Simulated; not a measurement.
# SnSb (Pm-3m): relaxing the cell for a phonon run

Aim: bring SnSb (Pm-3m) to small forces and stress, as phonons need.

Calculated with an electronic-structure code; DFT PBEsol, scalar-relativistic, plane waves, PAW; PAW set soft_1.

This is a report of a sequence of runs, with most program output left out.

## 1. Starting point

It takes space group Pm-3m (No. 221, cubic). The conventional cell has a = 3.803 Å, b = 3.803 Å, c = 3.803 Å, α = 90.00°, β = 90.00°, γ = 90.00°. Sn has 8 Sb at 3.29 Å nearest. Nearest to Sb lie 8 Sn at 3.29 Å. Farther neighbours are not listed.

Structure file:

```cif
data_structure
_symmetry_space_group_name_H-M 'Pm-3m'
_symmetry_Int_Tables_number 221
_cell_length_a 3.8033
_cell_length_b 3.8033
_cell_length_c 3.8033
_cell_angle_alpha 90.000
_cell_angle_beta 90.000
_cell_angle_gamma 90.000
_cell_volume 55.02
loop_
_atom_site_label
_atom_site_type_symbol
_atom_site_symmetry_multiplicity
_atom_site_Wyckoff_symbol
_atom_site_fract_x
_atom_site_fract_y
_atom_site_fract_z
_atom_site_occupancy
Sn1 Sn 1 b 0.50000 0.50000 0.50000 1
Sb1 Sb 1 a 0.00000 0.00000 0.00000 1
```

## 2. A coarse first look

A quick single point on a coarse mesh tells whether the cell has a gap and how far it is from rest, which sets the k mesh and smearing that follow.

File input.yaml:

```yaml
crystal:
  lattice:
    - [3.803308, 0.0, 0.0]
    - [0.0, 3.803308, 0.0]
    - [0.0, 0.0, 3.803308]
  atoms:
    - { symbol: Sn, position: [0.5, 0.5, 0.5] }
    - { symbol: Sb, position: [0.0, 0.0, 0.0] }
kpoints:
  mp_grid: { grid: [6, 6, 6] }
hamiltonian:
  xc: pbesol
  pseudopotentials: { kind: paw, paw: { folder: soft_1 }, xc_functional: pbe }
scf:
  occupations: { method: gaussian, width: 0.1 }
output:
  forces: true
  stress: true
  eigenvalues: true
```

Command:

```console
dft run input.yaml --threads 4 --pin off --max-ram 10240MiB --backend cpu --events-out ev --progress --plain --runs-dir out
```

Wall time 0.57 s (4 threads of Arm Neoverse V1, shared host); peak memory 0.31 GiB.

Numbers from this step:

```yaml
pressure: -3.204 GPa
volume_per_atom: 27.51 Å³
gap_on_the_k_mesh: 0 eV
```

The coarse mesh shows no gap and a pressure of -3.2 GPa.

## 3. Relaxation

Harmonic phonons are second derivatives at a point where the forces vanish, and they are wanted at zero stress, so atoms and cell are relaxed first.

input.yaml, as its differences from that of step 2:

```diff
@@ -9,3 +9,3 @@
 kpoints:
-  mp_grid: { grid: [6, 6, 6] }
+  mp_grid: { grid: [12, 12, 12] }
 hamiltonian:
@@ -19 +19,6 @@
   eigenvalues: true
+relax:
+  adjacent_minimum: "off"
+  f_tol: 0.005
+  max_steps: 80
+  cell: { stress_tol: 0.05 }
```

Wall time 6.6 s (4 threads); peak memory 0.4 GiB; 24 s of CPU time.

The steps of the relaxation:

```tsv
step	energy less that of the first step (eV)	largest force component (eV/Å)	pressure (GPa)	volume (Å³)
1	0.0000	0.0000	-2.75	55.02
2	-0.0216	0.0000	1.01	51.52
3	-0.0241	0.0000	-0.08	52.42
4	-0.0241	0.0000	0.00	52.35
5*	-0.0239	0.0000	0.00	52.35
```

Relaxation steps marked * repeat the geometry before them on a plane-wave basis chosen anew for their cell, so energy and pressure can jump there.

The run keeps the 48 symmetry operations that it works with, so distortions that break them were not tested.

```tsv
conventional cell, symmetrised	before	after	change
a (Å)	3.803	3.741	-1.6 %
b (Å)	3.803	3.741	-1.6 %
c (Å)	3.803	3.741	-1.6 %
volume (Å³/atom)	27.51	26.18	-4.8 %
```

The relaxed structure:

```xyz
2
Lattice="3.7409 0.0000 0.0000 0.0000 3.7409 0.0000 0.0000 0.0000 3.7409" Properties=species:S:1:pos:R:3 pbc="T T T"
Sn    1.8705    1.8705    1.8705
Sb    0.0000    0.0000    0.0000
```

Numbers from this step:

* pressure: -0.004025 GPa
* volume per atom: 26.18 Å³

In this step the volume went from 27.51 to 26.18 Å³/atom.

## 4. Tight relaxation

Phonons need a cell at rest on their own settings, so the relaxation is repeated with tight tolerances on forces and stress, using the mesh and the filling of the phonon run that follows.

input.yaml, the sections that differ from step 3:

```yaml
crystal:
  lattice:
    - [3.7409278287, 0.0, 0.0]
    - [0.0, 3.7409278287, 0.0]
    - [0.0, 0.0, 3.7409278287]
  atoms:
    - { symbol: Sn, position: [0.5, 0.5, 0.5] }
    - { symbol: Sb, position: [0.0, 0.0, 0.0] }
scf:
  occupations: { method: methfessel_paxton, width: 0.2 }
relax:
  adjacent_minimum: "off"
  f_tol: 0.001
  max_steps: 60
  cell: { stress_tol: 0.01 }
# kpoints, hamiltonian, output: as in step 3
```

The job ended after 4.4 s (4 threads; peak memory 0.4 GiB).

Little changed from the start: no atom moved by 0.005 Å and no cell edge by 0.1 %.

This step gave:

- pressure: 0.007078 GPa
- volume per atom: 26.17 Å³

The forces vanish by symmetry and the pressure is 0.007 GPa, within the tolerances set. The cell now holds 26.17 Å³/atom.

## 5. What came out

| Property | Result |
| --- | --- |
| space group after relaxation (within 0.01 Å) | Pm-3m |
| lattice constant a | 3.740 Å |
| lattice constant b | 3.740 Å |
| lattice constant c | 3.740 Å |
| volume per atom | 26.2 Å³ |

What this shows: The forces vanish by symmetry and the pressure is 0.007 GPa, within the tolerances set. The cell now holds 26.17 Å³/atom. The relaxation keeps the symmetry of its start, so it says nothing on stability against lower symmetry. The runs are without spin polarisation, although the cell has an odd electron count. Spin-orbit coupling is left out, which can matter for the heavy elements here. The PAW files were made for PBE and serve the other functionals too.

[Logs are printed without paths, hosts, clocks, repeated set-up lines and the standing remarks that a program may print on its own settings, such as how far it seeks lower states.]

[Hosts, paths, dates, database ids (printed as entryN), source tags and the programs' standing remarks are cut or masked in the printed files.]
